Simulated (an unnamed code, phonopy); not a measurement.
# How NaF (Villiaumite, Fm-3m) expands on warming, part 2 of 2

Aim: the lattice, expansion, heat capacity and bulk modulus of NaF (Villiaumite) as it warms.

Measurements to reproduce:
- volume expansion coefficient 95.1 1e-6/K and heat capacity C_P per formula unit 46.9 J/mol/K near room temperature (given in “High-Throughput Prediction of Finite-Temperature Properties using the Quasi-Harmonic Approximation”, 2016, arXiv:1603.06924)
- volume expansion coefficient 102.6 1e-6/K near room temperature (given in “Descriptors for thermal expansion in solids”, 2017, arXiv:1701.03966)

unnamed code; DFT PBEsol, scalar-relativistic, plane waves, PAW.

So far, volume expansion coefficient at 300 K (× 1e-6/K): step 7 (free-energy fit) 122. Also isothermal bulk modulus at 298 K (GPa): step 6 (the quasi-harmonic study, cutoff 550 eV, k-mesh 8×8×8) 40.0.

**8. Phonons on strained cells, cutoff 487.2 eV, k-mesh 12×12×12**

This step: DFT PBEsol, scalar-relativistic, plane waves, PAW (unnamed code).

Contents of input.yaml:

```yaml
crystal:
  lattice:
    - [0.0, 2.3145906449, 2.3145906449]
    - [2.3145906449, 0.0, 2.3145906449]
    - [2.3145906449, 2.3145906449, 0.0]
  atoms:
    - { symbol: Na, position: [0.0, 0.0, 0.0] }
    - { symbol: F, position: [0.5, 0.5, 0.5] }
kpoints:
  mp_grid: { grid: [12, 12, 12] }
hamiltonian:
  xc: pbesol
scf:
  occupations: { method: fixed }
  lower_state_search: "off"
output:
  eigenvalues: true
phonons:
  method: dfpt
  qmesh: [4, 4, 4]
  temperatures: { t_max: 800.0, t_step: 50 }
  thermal_expansion: {}
```

On the command line:

```console
dft run input.yaml --threads 8 --pin off --max-ram 16384MiB --backend cpu --events-out ev --progress --plain --runs-dir out
```

It took 6.8 min on 8 threads of Arm Neoverse V2, shared host; peak memory 1.6 GiB.

This step gave:

```yaml
pressure: -0.002481 GPa
volume_expansion_coefficient_at_298_k: 121.8 1e-6/K
isothermal_bulk_modulus_at_298_k: 40.01 GPa
grueneisen_parameter_at_298_k: 1.652
principal_linear_expansion_coefficients_at_298_k: 40.59, 40.59, 40.59 1e-6/K
```

Strained cells of the study; zero-point energy where phonons were solved; the pressures are stresses at a fixed cutoff and can carry an offset from the finite basis. Expansion cells, by row:

```tsv
cell	|a| (Å)	|b| (Å)	|c| (Å)	V (Å³/atom)	E - E_lowest (meV/atom)	pressure, compression positive (GPa)	gap (eV)	zero-point energy (meV/atom)
1	3.273	3.273	3.273	12.4	0	-0.012	6.197	-
2	3.3	3.3	3.3	12.7	1.055	-1.108	6.074	-
3	3.247	3.247	3.247	12.11	1.089	1.212	6.324	-
4	3.274	3.274	3.274	12.4	0	-0.021	6.196	40.57
5	3.29	3.29	3.29	12.59	0.429	-0.721	6.119	39.6
6	3.305	3.305	3.305	12.76	1.5	-1.308	6.051	38.75
7	3.336	3.336	3.336	13.13	5.803	-2.432	5.911	36.96
8	3.368	3.368	3.368	13.5	12.71	-3.409	5.776	35.21
9	3.4	3.4	3.4	13.89	22.01	-4.254	5.646	33.48
10	3.432	3.432	3.432	14.29	33.55	-4.981	5.52	31.77
11	3.241	3.241	3.241	12.04	1.697	1.531	6.355	-
12	3.257	3.257	3.257	12.22	0.411	0.729	6.275	-
13	3.46	3.46	3.46	14.64	44.87	-5.509	5.418	-
```

Quasi-harmonic; a, b, c are the run's own cell vectors. Expansion, by row:

```tsv
T (K)	a (Å)	b (Å)	c (Å)	alpha (deg)	beta (deg)	gamma (deg)	cell volume (Å³/cell)	alpha_a (1e-6/K)	alpha_b (1e-6/K)	alpha_c (1e-6/K)	alpha_V (1e-6/K)	C_P (J/mol-atom/K)	C_V (J/mol-atom/K)	S (J/mol-atom/K)	B_T (GPa)	B_S (GPa)	Grueneisen	extrapolation	fit error (1e-6/K)
0	3.292	3.292	3.292	60	60	60	25.24	0	0	0	0	0	0	0	46.11	46.11	-	0	0
50	3.293	3.293	3.293	60	60	60	25.24	4.37	4.37	4.37	13.11	3.369	3.366	1.096	46.03	46.07	1.362	0	0.03
100	3.294	3.294	3.294	60	60	60	25.28	18.8	18.8	18.8	56.41	12.57	12.46	6.356	45.29	45.69	1.561	0	0.08
150	3.298	3.298	3.298	60	60	60	25.37	28.26	28.26	28.26	84.77	18.21	17.85	12.64	44.13	45.03	1.602	0	0.12
200	3.304	3.304	3.304	60	60	60	25.49	33.82	33.82	33.82	101.5	21.25	20.57	18.34	42.82	44.23	1.621	0	0.12
250	3.309	3.309	3.309	60	60	60	25.63	37.63	37.63	37.63	112.9	23.06	22.05	23.29	41.42	43.34	1.637	0	0.07
298.1	3.316	3.316	3.316	60	60	60	25.78	40.59	40.59	40.59	121.8	24.26	22.89	27.46	40.01	42.41	1.652	0	0.16
300	3.316	3.316	3.316	60	60	60	25.78	40.7	40.7	40.7	122.1	24.3	22.91	27.61	39.96	42.37	1.653	0	0.16
350	3.323	3.323	3.323	60	60	60	25.95	43.5	43.5	43.5	130.5	25.24	23.45	31.43	38.42	41.35	1.67	0	0.35
400	3.33	3.33	3.33	60	60	60	26.12	46.32	46.32	46.32	139	26.05	23.81	34.85	36.8	40.25	1.689	0	0.51
450	3.338	3.338	3.338	60	60	60	26.31	49.35	49.35	49.35	148.1	26.8	24.06	37.96	35.08	39.08	1.71	0	0.54
500	3.347	3.347	3.347	60	60	60	26.51	52.76	52.76	52.76	158.3	27.57	24.24	40.83	33.26	37.82	1.733	0	0.33
550	3.356	3.356	3.356	60	60	60	26.73	56.79	56.79	56.79	170.4	28.4	24.38	43.49	31.29	36.45	1.76	0	0.32
600	3.366	3.366	3.366	60	60	60	26.97	61.72	61.72	61.72	185.2	29.35	24.48	46	29.16	34.96	1.791	0	1.24
650	3.377	3.377	3.377	60	60	60	27.23	68.07	68.07	68.07	204.2	30.52	24.56	48.4	26.8	33.3	1.827	0	2.35
700	3.389	3.389	3.389	60	60	60	27.53	76.72	76.72	76.72	230.2	32.05	24.62	50.71	24.16	31.44	1.871	0	2.77
750	3.403	3.403	3.403	60	60	60	27.87	89.51	89.51	89.51	268.5	34.25	24.68	52.99	21.1	29.29	1.927	0	0.78
800	3.42	3.42	3.42	60	60	60	28.29	111.2	111.2	111.2	333.6	37.92	24.72	55.31	17.41	26.72	2.002	0	23.61
```

The expansion coefficient by temperature; values in 1e-6/K:

```tsv
temperature (K)	volume	principal 1
0	0	0
50	13.1	4.37
100	56.4	18.8
150	84.8	28.3
200	101	33.8
250	113	37.6
298	122	40.6
300	122	40.7
350	131	43.5
400	139	46.3
450	148	49.4
500	158	52.8
550	170	56.8
600	185	61.7
650	204	68.1
700	230	76.7
750	269	89.5
800	334	111
```

Changing the k-mesh (8×8×8 → 12×12×12) and the cutoff (550 → 487.2 eV) takes the volume expansion at 298 K from 122 to 122 × 10⁻⁶/K and B_T from 40.0 to 40.0 GPa.

**9. Free-energy fit**

This step: DFT PBEsol, scalar-relativistic, plane waves, PAW (phonopy 4.10.0).

Numbers from this step:

```
volume expansion coefficient at 300 K : 121.7 1e-6/K
isothermal bulk modulus at 300 K      : 39.97 GPa
Grüneisen parameter at 300 K          : 1.648
```

The energy (each curve on its own zero) by volume; values in meV/atom:

```tsv
volume (Å³/atom)	static	F at 0 K	F at 300 K	F at 800 K
12.402	0	3.95	8.94	22.4
12.589	0.43	3.42	7.37	17.8
12.759	1.5	3.63	6.61	14.4
13.127	5.8	6.15	6.96	8.81
13.505	12.7	11.3	9.74	5.36
13.893	22.0	18.9	14.7	3.72
14.293	33.5	28.7	21.7	3.54
```

Phonopy-qha, vinet fit of F(V) at each temperature. Qha vinet, by row:

```tsv
T (K)	fitted volume (Å³/atom)	alpha_V (1e-6/K)	B_T (GPa)	C_P (J/mol-atom/K)	Grueneisen
100	12.64	53.55	45.31	12.07	1.482
150	12.69	82.69	44.19	18.1	1.564
200	12.75	100.3	42.89	21.27	1.605
250	12.82	112.2	41.48	23.12	1.629
300	12.89	121.7	39.97	24.35	1.648
350	12.97	130.4	38.37	25.29	1.667
400	13.06	139.3	36.68	26.09	1.688
450	13.15	149	34.89	26.86	1.711
500	13.26	159.9	32.99	27.63	1.737
550	13.37	172.7	30.99	28.48	1.767
600	13.49	188.1	28.87	29.46	1.802
650	13.62	207.1	26.63	30.64	1.842
700	13.77	231.3	24.26	32.12	1.89
750	13.94	263.1	21.74	34.06	1.946
```

Table of volume expansion coefficient by temperature; values in 1e-6/K:

```tsv
temperature (K)	phonopy-qha, Vinet	unnamed code's own study
100	53.5	56.4
150	82.7	84.8
200	100	101
250	112	113
300	122	122
350	130	131
400	139	139
450	149	148
500	160	158
550	173	170
600	188	185
650	207	204
700	231	230
750	263	269
```

The fit gives a volume expansion of 122 × 10⁻⁶/K at 300 K, against 122 at 298 K from the study itself, whose static fit uses more cells.

**10. The quasi-harmonic study, cutoff 487.2 eV, k-mesh 12×12×12**

This step: DFT PBEsol, scalar-relativistic, plane waves, PAW (unnamed code).

Edit input.yaml of step 8 so:

```diff
@@ -19,3 +19,3 @@
   method: dfpt
-  qmesh: [4, 4, 4]
+  qmesh: [6, 6, 6]
   temperatures: { t_max: 800.0, t_step: 50 }
```

Elapsed: 21 min, on 8 threads; peak memory 1.6 GiB.

Changing the q-mesh (4×4×4 → 6×6×6) takes the volume expansion at 298 K from 122 to 122 × 10⁻⁶/K and B_T from 40.0 to 40.0 GPa.

**11. The series together**

Times are for 8 threads of Arm Neoverse V2, shared host. The series side by side:

```tsv
no.	functional	cutoff (eV)	k-mesh	q-mesh	method	pressure (GPa)	volume expansion coefficient at 298 K (1e-6/K)	C_P at 298 K (J/mol-atom/K)	isothermal bulk modulus at 298 K (GPa)	time	memory (GiB)
1	pbesol	550	8×8×8	4×4×4	dfpt	0	122.0	24.26	39.98	3.4 min	0.84
2	pbesol	487.2	12×12×12	4×4×4	dfpt	0	121.8	24.26	40.01	6.8 min	1.6
3	pbesol	487.2	12×12×12	6×6×6	dfpt	0	121.8	24.26	40.01	21 min	1.6
```

The runs together, line volume. Table of expansion coefficient, volume by temperature; values in 1e-6/K:

```tsv
temperature (K)	pbesol, 550, 8×8×8, 4×4×4, dfpt, 0	pbesol, 487.2, 12×12×12, 4×4×4, dfpt, 0	pbesol, 487.2, 12×12×12, 6×6×6, dfpt, 0
0	0	0	0
50	13.1	13.1	13.1
100	56.5	56.4	56.4
150	84.9	84.8	84.8
200	102	101	101
250	113	113	113
298	122	122	122
300	122	122	122
350	131	131	130
400	139	139	139
450	148	148	148
500	159	158	158
550	171	170	170
600	186	185	185
650	205	204	204
700	231	230	230
750	269	269	268
800	335	334	333
```

The runs together, line C_P. The heat capacity, C_P by temperature; values in J/mol-atom/K:

```tsv
temperature (K)	pbesol, 550, 8×8×8, 4×4×4, dfpt, 0	pbesol, 487.2, 12×12×12, 4×4×4, dfpt, 0	pbesol, 487.2, 12×12×12, 6×6×6, dfpt, 0
0	0	0	0
50	3.37	3.37	3.37
100	12.6	12.6	12.6
150	18.2	18.2	18.2
200	21.2	21.2	21.2
250	23.1	23.1	23.1
298	24.3	24.3	24.3
300	24.3	24.3	24.3
350	25.2	25.2	25.2
400	26.1	26.0	26.0
450	26.8	26.8	26.8
500	27.6	27.6	27.6
550	28.4	28.4	28.4
600	29.4	29.4	29.3
650	30.5	30.5	30.5
700	32.1	32.0	32.0
750	34.3	34.3	34.2
800	38.0	37.9	37.9
```

**12. Quasi-harmonic fit by phonopy**

This step: DFT PBEsol, scalar-relativistic, plane waves, PAW (phonopy 4.10.0).

Table of energy (each curve on its own zero) by volume; values in meV/atom:

```tsv
volume (Å³/atom)	static	F at 0 K	F at 300 K	F at 800 K
12.402	0	3.95	8.94	22.4
12.589	0.43	3.41	7.37	17.8
12.759	1.5	3.63	6.61	14.4
13.127	5.8	6.15	6.96	8.81
13.505	12.7	11.3	9.74	5.36
13.893	22.0	18.9	14.7	3.72
14.293	33.5	28.7	21.7	3.54
```

The fit gives a volume expansion of 122 × 10⁻⁶/K at 300 K, against 122 at 298 K from the study itself, whose static fit uses more cells.

**13. What came out**

```json
{"settings of these figures": "PBEsol, 487.2 eV, k 12×12×12, q 6×6×6", "volume expansion coefficient at 298 K": "121.8 1e-6/K", "C_P at 298 K": "24.26 J/mol-atom/K", "entropy at 298 K": "27.46 J/mol-atom/K", "isothermal bulk modulus at 298 K": "40.01 GPa", "Grüneisen parameter at 298 K": "1.653", "volume at 298 K": "12.89 Å³/atom", "principal linear expansion coefficients at 298 K": "40.59, 40.59, 40.59 1e-6/K"}
```

**Reading.** Near room temperature NaF (Villiaumite) expands by 122 × 10⁻⁶/K in volume by PBEsol, with C_P = 24.3 J/(mol K) per mole of atoms and B_T = 40.0 GPa. Between 298.15 and 800 K the bulk modulus falls by 56 % and the Grüneisen parameter grows; in this range the quasi-harmonic approximation, which lacks anharmonicity at fixed volume, tends to overshoot. C_P at room temperature is 97 % of the classical 3R an atom; C_V is 92 %, and the rest is expansion work. A measured volume expansion coefficient near room temperature is 95.1 1e-6/K (arXiv:1603.06924); the calculated 122 1e-6/K differs by +28 %. A measured heat capacity per formula unit near room temperature is 46.9 J/mol/K (arXiv:1603.06924); the calculated 48.5 J/mol/K differs by +3 %. Changing the q-mesh, k-mesh and cutoff moves the volume expansion at 298 K between 122 and 122 × 10⁻⁶/K, while the CPU time spans a factor of 6.6. The PAW files were made for PBE and are used here under another functional, for which the program regenerates the frozen cores.

[Logs are printed without paths, hosts, clocks, repeated set-up lines and the standing remarks that a program may print on its own settings, such as how far it seeks lower states.]

[Hosts, paths, dates, database ids (printed as entryN), source tags and the programs' standing remarks are cut or masked in the printed files.]

[A step with changed settings may run another functional than the one named; its input shows which.]

[Pressures of single members of a volume series are the stress at the run's cutoff; with an incomplete basis they can lie off −dE/dV of the same runs, and they are not shown converged.]
